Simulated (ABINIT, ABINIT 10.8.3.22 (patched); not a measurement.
# A GW run on Ca2FeH6 (Fm-3m) in ABINIT, with inputs changed

What do changed inputs do to GW on Ca2FeH6 (Fm-3m)?

Calculated with ABINIT 10.8.3.22 (patched build); LDA and many-body steps on it, plane waves.

### 1. Set-up

Symmetry: Fm-3m, No. 225, cubic system. The conventional cell has a = 6.992 Å, b = 6.992 Å, c = 6.992 Å, α = 90.00°, β = 90.00°, γ = 90.00°. Nearest to Ca lie 12 H at 2.48 Å. Nearest to Fe lie 6 H at 1.59 Å. Nearest to H lie 1 Fe at 1.59 Å and 4 H at 2.25 Å and 4 Ca at 2.48 Å. Farther neighbours are not listed.

The cell and positions are those that the Materials Project relaxed with its own functionals (PBE, PBE+U or r2SCAN), kept fixed.

### 2. Screening, 2×2×2 mesh, 49 bands, screening to 87.1 eV

This step: ABINIT 10.8.3.22 (patched build); RPA screening on LDA, plane waves, norm-conserving pseudopotentials.

The RPA dielectric matrix is built and inverted for each q.

run.abi

```
acell 3*1.0 Angstrom
rprim 
  0.000000000000 3.496077550000 3.496077550000
  3.496077550000 0.000000000000 3.496077550000
  3.496077550000 3.496077550000 0.000000000000
ntypat 3
znucl 20 26 1
natom 9
typat 1 1 2 3 3 3 3 3 3
xred 
  0.250000000000 0.250000000000 0.250000000000
  0.750000000000 0.750000000000 0.750000000000
  0.000000000000 0.000000000000 0.000000000000
  0.771967350000 0.228032650000 0.228032650000
  0.228032650000 0.771967350000 0.771967350000
  0.228032650000 0.771967350000 0.228032650000
  0.771967350000 0.228032650000 0.771967350000
  0.228032650000 0.228032650000 0.771967350000
  0.771967350000 0.771967350000 0.228032650000
pp_dirpath "pseudos"
pseudos "Ca.upf, Fe.upf, H.upf"
ecut 39
ngkpt 2 2 2
nshiftk 1
shiftk 0 0 0
kptopt 1
chksymbreak 0
istwfk *1
occopt 1
irdwfk 1
optdriver 3
nband 49
ecuteps 3.2
inclvkb 2
awtr 1
symchi 1
indata_prefix "in"
outdata_prefix "out"
tmpdata_prefix "tmp"
```

Started as:

```console
$ abinit run.abi > log
```

The program printed:

```text
.Version 10.8.3.22 of ABINIT. v10.8.2 released Aug 2026.

 Symmetries : space group Fm -3 m (#225); Bravais cF (face-center cubic)
[... echo of the input left out ...]
== DATASET  1 ==================================================================
-   mpi_nproc: 1, omp_nthreads: -1 (-1 if OMP is not activated)

--- !DatasetInfo
iteration_state: {dtset: 1, }
dimensions: {natom: 9, nkpt: 3, mband: 49, nsppol: 1, nspinor: 1, nspden: 1, mpw: 6754, }
cutoff_energies: {ecut:  39.0, pawecutdg:  -1.0, }
electrons: {nelect:   4.20000000E+01, charge:   0.00000000E+00, occopt:   1.00000000E+00, tsmear:   1.00000000E-02, }

 SCREENING: Calculation of the susceptibility and dielectric matrices

 Based on a program developped by R.W. Godby, V. Olevano, G. Onida, and L. Reining.
 Incorporated in ABINIT by V. Olevano, G.-M. Rignanese, and M. Torrent.
.Using double precision arithmetic ; gwpc =  8

[... cell and pseudopotentials left out ...]
--------------------------------------------------------------------------------

 ==== K-mesh for the wavefunctions ====
 Number of points in the irreducible wedge :     3
[... list of points left out ...]
 Together with 48 symmetry operations and time-reversal symmetry
 yields     8 points in the full Brillouin Zone.

 ==== Q-mesh for the screening function ====
 Number of points in the irreducible wedge :     3
[... list of points left out ...]
 Together with 48 symmetry operations and time-reversal symmetry
 yields     8 points in the full Brillouin Zone.

 setmesh: FFT mesh size selected  =    36x   36x   36
          total number of points  =        46656

 vcoul_init : cutoff-mode = AUXILIARY_FUNCTION
 q-points for optical limit:   1
     1)      0.000010    0.000020    0.000030

- screening: taking advantage of time-reversal symmetry
- Maximum band index for partially occupied states nbvw = 21
- Remaining bands to be divided among processors   nbcw = 28
- Number of bands treated by each node ~28

 Number of electrons calculated from density =   42.0000; Expected =   42.0000
 average of density, n =  0.072825
 r_s =    1.4855
 omega_plasma =   26.0313 [eV]

 calculating chi0 at frequencies [eV] :
  1    0.000000E+00    0.000000E+00
  2    0.000000E+00    2.603127E+01

--------------------------------------------------------------------------------
  q-point number  1        q = ( 0.000000, 0.000000, 0.000000) [r.l.u.]
--------------------------------------------------------------------------------
[... chi0 elements left out ...]
 For q-point:  0.000010 0.000020 0.000030
  dielectric constant =   5.0380
  dielectric constant without local fields =   5.8784

  Average fulfillment of the sum rule on Im[epsilon] for q-point    1 :     31.39  [%]
[... wings left out ...]
  q-point number  2        q = ( 0.500000, 0.000000, 0.000000) [r.l.u.]
--------------------------------------------------------------------------------
[... chi0 elements left out ...]
  Average fulfillment of the sum rule on Im[epsilon] for q-point    2 :     41.13  [%]

 [... 1 further q-points ...]
```

It took 25 s on 1 MPI rank of Arm Neoverse N1, shared host; peak memory 0.27 GiB.

This step gave:

```
ε∞ with local fields, on this mesh, along the program's q direction : 5.038
the same without local fields                                       : 5.878
plasma frequency                                                    : 26.03 eV
plane waves in the screening matrix                                 : 169
```

Local fields lower ε∞ by 14 %. On a Γ-centred mesh this coarse the value itself is usually too large, while a short band sum pulls it down.

### 3. Base

The self-energy is evaluated for the states that the input lists, and the levels follow from it, in one-shot runs by the linearised quasiparticle equation.

This step: G0W0 on LDA, plane waves, norm-conserving pseudopotentials.

run.abi, as its differences from that of step 2:

```diff
@@ -30,8 +30,17 @@
 irdwfk 1
-optdriver 3
+optdriver 4
 nband 49
+gwcalctyp 0
+ecutsigx 39
+symsigma 1
+nkptgw 2
+kptgw 
+  0.5000000000 0.5000000000 0.0000000000
+  0.0000000000 0.0000000000 0.0000000000
+bdgw 
+  20 23
+  19 23
 ecuteps 3.2
-inclvkb 2
-awtr 1
-symchi 1
+irdscr 1
+ppmodel 1
 indata_prefix "in"
```

Started as:

```console
$ abinit run.abi > log
```

The program printed:

```text
.Version 10.8.3.22 of ABINIT. v10.8.2 released Aug 2026.

 Symmetries : space group Fm -3 m (#225); Bravais cF (face-center cubic)
[... echo of the input left out ...]
== DATASET  1 ==================================================================
-   mpi_nproc: 1, omp_nthreads: -1 (-1 if OMP is not activated)

--- !DatasetInfo
iteration_state: {dtset: 1, }
dimensions: {natom: 9, nkpt: 3, mband: 49, nsppol: 1, nspinor: 1, nspden: 1, mpw: 6754, }
cutoff_energies: {ecut:  39.0, pawecutdg:  -1.0, }
electrons: {nelect:   4.20000000E+01, charge:   0.00000000E+00, occopt:   1.00000000E+00, tsmear:   1.00000000E-02, }

 SIGMA: Calculation of the GW corrections

 Based on a program developped by R.W. Godby, V. Olevano, G. Onida, and L. Reining.
 Incorporated in ABINIT by V. Olevano, G.-M. Rignanese, and M. Torrent.
.Using double precision arithmetic ; gwpc =  8

[... cell and pseudopotentials left out ...]
--------------------------------------------------------------------------------

 ==== K-mesh for the wavefunctions ====
 Number of points in the irreducible wedge :     3
[... list of points left out ...]
 Together with 48 symmetry operations and time-reversal symmetry
 yields     8 points in the full Brillouin Zone.

 ==== Q-mesh for screening function ====
 Number of points in the irreducible wedge :     3
[... list of points left out ...]
 Together with 48 symmetry operations and time-reversal symmetry
 yields     8 points in the full Brillouin Zone.

 vcoul_init : cutoff-mode = AUXILIARY_FUNCTION
 q-points for optical limit:   1
     1)      0.000010    0.000020    0.000030
 setmesh: FFT mesh size selected  =    54x   54x   54
          total number of points  =       157464

 Number of electrons calculated from density =   42.0000; Expected =   42.0000
 average of density, n =  0.072825
 r_s =    1.4855
 omega_plasma =   26.0313 [eV]

 === KS Band Gaps ===
  >>>> For spin  1
   Minimum direct gap =   1.2148 [eV], located at k-point      :   0.5000  0.5000  0.0000
   Fundamental gap    =   1.2148 [eV], Top of valence bands at :   0.5000  0.5000  0.0000
                                       Bottom of conduction at :   0.5000  0.5000  0.0000
 SIGMA fundamental parameters:
 PLASMON POLE MODEL  1
 number of plane-waves for SigmaX                 6735
 number of plane-waves for SigmaC and W            169
 number of plane-waves for wavefunctions          6735
 number of bands                                    49
 number of independent spin polarizations            1
 number of spinorial components                      1
 number of k-points in IBZ                           3
 number of q-points in IBZ                           3
 number of symmetry operations                      48
 number of k-points in BZ                            8
 number of q-points in BZ                            8
 number of frequencies for dSigma/dE                 9
 frequency step for dSigma/dE [eV]                0.25
 number of omega for Sigma on real axis              0
 max omega for Sigma on real axis  [eV]           0.00
 zcut for avoiding poles [eV]                     0.10

 EPSILON^-1 parameters (SCR file):
 dimension of the eps^-1 matrix on file            169
 dimension of the eps^-1 matrix used               169
 number of plane-waves for wavefunctions          6735
 number of bands                                    49
 number of q-points in IBZ                           3
 number of frequencies                               2
 number of real frequencies                          1
 number of imag frequencies                          1

 matrix elements of self-energy operator (all in [eV])

 Perturbative Calculation

--- !SelfEnergy_ee
iteration_state: {dtset: 1, }
kpoint     : [   0.500,    0.500,    0.000, ]
spin       : 1
KS_gap     :    1.215
QP_gap     :    2.359
Delta_QP_KS:    1.144
data: !SigmaeeData |
     Band     E0 <VxcDFT>   SigX SigC(E0)      Z dSigC/dE  Sig(E)    E-E0       E
       20   4.782 -24.523 -29.139   5.854   0.722  -0.385 -23.629   0.893   5.675
       21   4.782 -24.523 -29.139   5.854   0.722  -0.385 -23.629   0.893   5.675
       22   5.997 -20.625 -14.561  -3.412   0.768  -0.301 -18.588   2.037   8.034
       23   7.631 -12.800  -6.297  -3.453   0.825  -0.212 -10.283   2.517  10.148

--- !SelfEnergy_ee
iteration_state: {dtset: 1, }
kpoint     : [   0.000,    0.000,    0.000, ]
spin       : 1
KS_gap     :    2.759
QP_gap     :    4.315
Delta_QP_KS:    1.556
data: !SigmaeeData |
     Band     E0 <VxcDFT>   SigX SigC(E0)      Z dSigC/dE  Sig(E)    E-E0       E
       19   4.716 -24.137 -28.835   5.841   0.723  -0.383 -23.310   0.827   5.543
       20   4.716 -24.137 -28.835   5.841   0.723  -0.383 -23.311   0.827   5.543
       21   4.716 -24.137 -28.835   5.841   0.723  -0.383 -23.310   0.827   5.543
       22   7.475 -19.325 -12.293  -3.953   0.774  -0.292 -16.942   2.383   9.858
       23   7.475 -19.325 -12.293  -3.953   0.774  -0.292 -16.942   2.383   9.858

== END DATASET(S) ==============================================================
================================================================================

 -outvars: echo values of variables after computation  --------
           etotal      0.0000000000E+00
            nband          49
             nkpt           3
          spgroup         225
 [... the other variables as echoed above ...]

 Calculation completed.
```

Run time: 12 s. Hardware: 1 MPI rank; peak memory 0.33 GiB.

This step gave:

```yaml
g0w0_gap_on_the_points_computed: 2.359 eV
starting_gap_on_the_mesh: 1.215 eV
k_of_the_valence_top: 0.5, 0.5, 0
k_of_the_conduction_bottom: 0.5, 0.5, 0
z_at_the_valence_top: 0.722
z_at_the_conduction_bottom: 0.768
least_direct_g0w0_gap_on_the_computed_points: 2.359 eV
```

The gap on the mesh goes from 1.21 eV to 2.36 eV, a correction of +1.14 eV.

### 4. Fewer bands in the self-energy

run.abi, as its differences from that of step 3:

```diff
@@ -31,3 +31,3 @@
 optdriver 4
-nband 49
+nband 41
 gwcalctyp 0
```

Started as:

```console
$ abinit run.abi > log
```

The program printed:

```text
.Version 10.8.3.22 of ABINIT. v10.8.2 released Aug 2026.

 Symmetries : space group Fm -3 m (#225); Bravais cF (face-center cubic)
[... echo of the input left out ...]
== DATASET  1 ==================================================================
-   mpi_nproc: 1, omp_nthreads: -1 (-1 if OMP is not activated)

--- !DatasetInfo
iteration_state: {dtset: 1, }
dimensions: {natom: 9, nkpt: 3, mband: 41, nsppol: 1, nspinor: 1, nspden: 1, mpw: 6754, }
cutoff_energies: {ecut:  39.0, pawecutdg:  -1.0, }
electrons: {nelect:   4.20000000E+01, charge:   0.00000000E+00, occopt:   1.00000000E+00, tsmear:   1.00000000E-02, }

 SIGMA: Calculation of the GW corrections

 Based on a program developped by R.W. Godby, V. Olevano, G. Onida, and L. Reining.
 Incorporated in ABINIT by V. Olevano, G.-M. Rignanese, and M. Torrent.
.Using double precision arithmetic ; gwpc =  8

[... cell and pseudopotentials left out ...]
--------------------------------------------------------------------------------

 ==== K-mesh for the wavefunctions ====
 Number of points in the irreducible wedge :     3
[... list of points left out ...]
 Together with 48 symmetry operations and time-reversal symmetry
 yields     8 points in the full Brillouin Zone.

 ==== Q-mesh for screening function ====
 Number of points in the irreducible wedge :     3
[... list of points left out ...]
 Together with 48 symmetry operations and time-reversal symmetry
 yields     8 points in the full Brillouin Zone.

 vcoul_init : cutoff-mode = AUXILIARY_FUNCTION
 q-points for optical limit:   1
     1)      0.000010    0.000020    0.000030
 setmesh: FFT mesh size selected  =    54x   54x   54
          total number of points  =       157464

 Number of electrons calculated from density =   42.0000; Expected =   42.0000
[...]
number of omega for Sigma on real axis              0
 max omega for Sigma on real axis  [eV]           0.00
 zcut for avoiding poles [eV]                     0.10

 EPSILON^-1 parameters (SCR file):
 dimension of the eps^-1 matrix on file            169
 dimension of the eps^-1 matrix used               169
 number of plane-waves for wavefunctions          6735
 number of bands                                    49
 number of q-points in IBZ                           3
 number of frequencies                               2
 number of real frequencies                          1
 number of imag frequencies                          1

 matrix elements of self-energy operator (all in [eV])

 Perturbative Calculation

--- !SelfEnergy_ee
iteration_state: {dtset: 1, }
kpoint     : [   0.500,    0.500,    0.000, ]
spin       : 1
KS_gap     :    1.215
QP_gap     :    2.388
Delta_QP_KS:    1.173
data: !SigmaeeData |
     Band     E0 <VxcDFT>   SigX SigC(E0)      Z dSigC/dE  Sig(E)    E-E0       E
       20   4.782 -24.523 -29.139   5.966   0.723  -0.382 -23.546   0.976   5.758
       21   4.782 -24.523 -29.139   5.966   0.723  -0.382 -23.546   0.976   5.758
       22   5.997 -20.625 -14.561  -3.275   0.771  -0.298 -18.476   2.150   8.146
[...]
--- !SelfEnergy_ee
iteration_state: {dtset: 1, }
kpoint     : [   0.000,    0.000,    0.000, ]
spin       : 1
KS_gap     :    2.759
QP_gap     :    4.374
Delta_QP_KS:    1.616
data: !SigmaeeData |
     Band     E0 <VxcDFT>   SigX SigC(E0)      Z dSigC/dE  Sig(E)    E-E0       E
[...]
22   7.475 -19.325 -12.293  -3.772   0.777  -0.287 -16.792   2.533  10.008
       23   7.475 -19.325 -12.293  -3.772   0.777  -0.287 -16.792   2.533  10.008

== END DATASET(S) ==============================================================
================================================================================

 -outvars: echo values of variables after computation  --------
           etotal      0.0000000000E+00
            nband          41
             nkpt           3
          spgroup         225
 [... the other variables as echoed above ...]

 Calculation completed.
```

Wall time 11 s (1 MPI rank); peak memory 0.32 GiB.

Numbers from this step:

| Item | Value |
| --- | --- |
| G0W0 gap on the points computed | 2.388 eV |
| starting gap on the mesh | 1.215 eV |
| k of the valence top | 0.5, 0.5, 0 |
| k of the conduction bottom | 0.5, 0.5, 0 |
| Z at the valence top | 0.723 |
| Z at the conduction bottom | 0.771 |
| least direct G0W0 gap on the computed points | 2.388 eV |

### 5. Scissors in G

run.abi, as its differences from that of step 4:

```diff
@@ -31,3 +31,3 @@
 optdriver 4
-nband 41
+nband 49
 gwcalctyp 0
@@ -45,2 +45,3 @@
 ppmodel 1
+mbpt_sciss 0.5 eV
 indata_prefix "in"
```

Started as:

```console
$ abinit run.abi > log
```

The program printed:

```text
.Version 10.8.3.22 of ABINIT. v10.8.2 released Aug 2026.

 Symmetries : space group Fm -3 m (#225); Bravais cF (face-center cubic)
[... echo of the input left out ...]
== DATASET  1 ==================================================================
-   mpi_nproc: 1, omp_nthreads: -1 (-1 if OMP is not activated)

--- !DatasetInfo
iteration_state: {dtset: 1, }
dimensions: {natom: 9, nkpt: 3, mband: 49, nsppol: 1, nspinor: 1, nspden: 1, mpw: 6754, }
cutoff_energies: {ecut:  39.0, pawecutdg:  -1.0, }
electrons: {nelect:   4.20000000E+01, charge:   0.00000000E+00, occopt:   1.00000000E+00, tsmear:   1.00000000E-02, }

 SIGMA: Calculation of the GW corrections

 Based on a program developped by R.W. Godby, V. Olevano, G. Onida, and L. Reining.
 Incorporated in ABINIT by V. Olevano, G.-M. Rignanese, and M. Torrent.
.Using double precision arithmetic ; gwpc =  8

[... cell and pseudopotentials left out ...]
--------------------------------------------------------------------------------

 ==== K-mesh for the wavefunctions ====
 Number of points in the irreducible wedge :     3
[... list of points left out ...]
 Together with 48 symmetry operations and time-reversal symmetry
 yields     8 points in the full Brillouin Zone.

 ==== Q-mesh for screening function ====
 Number of points in the irreducible wedge :     3
[... list of points left out ...]
 Together with 48 symmetry operations and time-reversal symmetry
 yields     8 points in the full Brillouin Zone.

 vcoul_init : cutoff-mode = AUXILIARY_FUNCTION
 q-points for optical limit:   1
     1)      0.000010    0.000020    0.000030
 setmesh: FFT mesh size selected  =    54x   54x   54
          total number of points  =       157464

 Number of electrons calculated from density =   42.0000; Expected =   42.0000
[...]
max omega for Sigma on real axis  [eV]           0.00
 zcut for avoiding poles [eV]                     0.10
 scissor energy [eV]                              0.50

 EPSILON^-1 parameters (SCR file):
 dimension of the eps^-1 matrix on file            169
 dimension of the eps^-1 matrix used               169
 number of plane-waves for wavefunctions          6735
 number of bands                                    49
 number of q-points in IBZ                           3
 number of frequencies                               2
 number of real frequencies                          1
 number of imag frequencies                          1

 matrix elements of self-energy operator (all in [eV])

 Perturbative Calculation

--- !SelfEnergy_ee
iteration_state: {dtset: 1, }
kpoint     : [   0.500,    0.500,    0.000, ]
spin       : 1
KS_gap     :    1.215
QP_gap     :    2.437
Delta_QP_KS:    1.222
data: !SigmaeeData |
     Band     E0 <VxcDFT>   SigX SigC(E0)      Z dSigC/dE  Sig(E)    E-E0       E
       20   4.782 -24.523 -29.139   5.875   0.723  -0.384 -23.613   0.910   5.692
       21   4.782 -24.523 -29.139   5.875   0.723  -0.384 -23.613   0.910   5.692
       22   5.997 -20.625 -14.561  -3.444   0.770  -0.299 -18.493   2.132   8.129
[...]
--- !SelfEnergy_ee
iteration_state: {dtset: 1, }
kpoint     : [   0.000,    0.000,    0.000, ]
spin       : 1
KS_gap     :    2.759
QP_gap     :    4.399
Delta_QP_KS:    1.640
data: !SigmaeeData |
     Band     E0 <VxcDFT>   SigX SigC(E0)      Z dSigC/dE  Sig(E)    E-E0       E
[...]
22   7.475 -19.325 -12.293  -3.973   0.775  -0.291 -16.843   2.483   9.958
       23   7.475 -19.325 -12.293  -3.973   0.775  -0.291 -16.843   2.483   9.958

== END DATASET(S) ==============================================================
================================================================================

 -outvars: echo values of variables after computation  --------
           etotal      0.0000000000E+00
            nband          49
             nkpt           3
          spgroup         225
 [... the other variables as echoed above ...]

 Calculation completed.
```

Run time: 12 s. Hardware: 1 MPI rank; peak memory 0.33 GiB.

This step gave:

```
G0W0 gap on the points computed              : 2.437 eV
starting gap on the mesh                     : 1.215 eV
k of the valence top                         : 0.5, 0.5, 0
k of the conduction bottom                   : 0.5, 0.5, 0
Z at the valence top                         : 0.723
Z at the conduction bottom                   : 0.77
least direct G0W0 gap on the computed points : 2.437 eV
```

(Part 1 of 2 ends here.)

[Paths, hosts, dates, memory and timing lines, banners, echoed tables and standing remarks are left out of the program output.]

[Logs are printed without paths, hosts, clocks, repeated set-up lines and the standing remarks that a program may print on its own settings, such as how far it seeks lower states.]

[Runs of the session that timed out or met a known fault of the program may be left out.]

[Hosts, paths, dates, database ids (printed as entryN), source tags and the programs' standing remarks are cut or masked in the printed files.]

[G0W0 gaps are taken among the corrected bands and points alone; a level outside them can change the order at an edge.]

[Where the unnamed code stands beside ABINIT at settings called matched, ABINIT's density can come from a denser mesh and the files from another edition; pairs whose starting gaps differed by over 0.03 eV were left out, so agreement reads better than it is.]
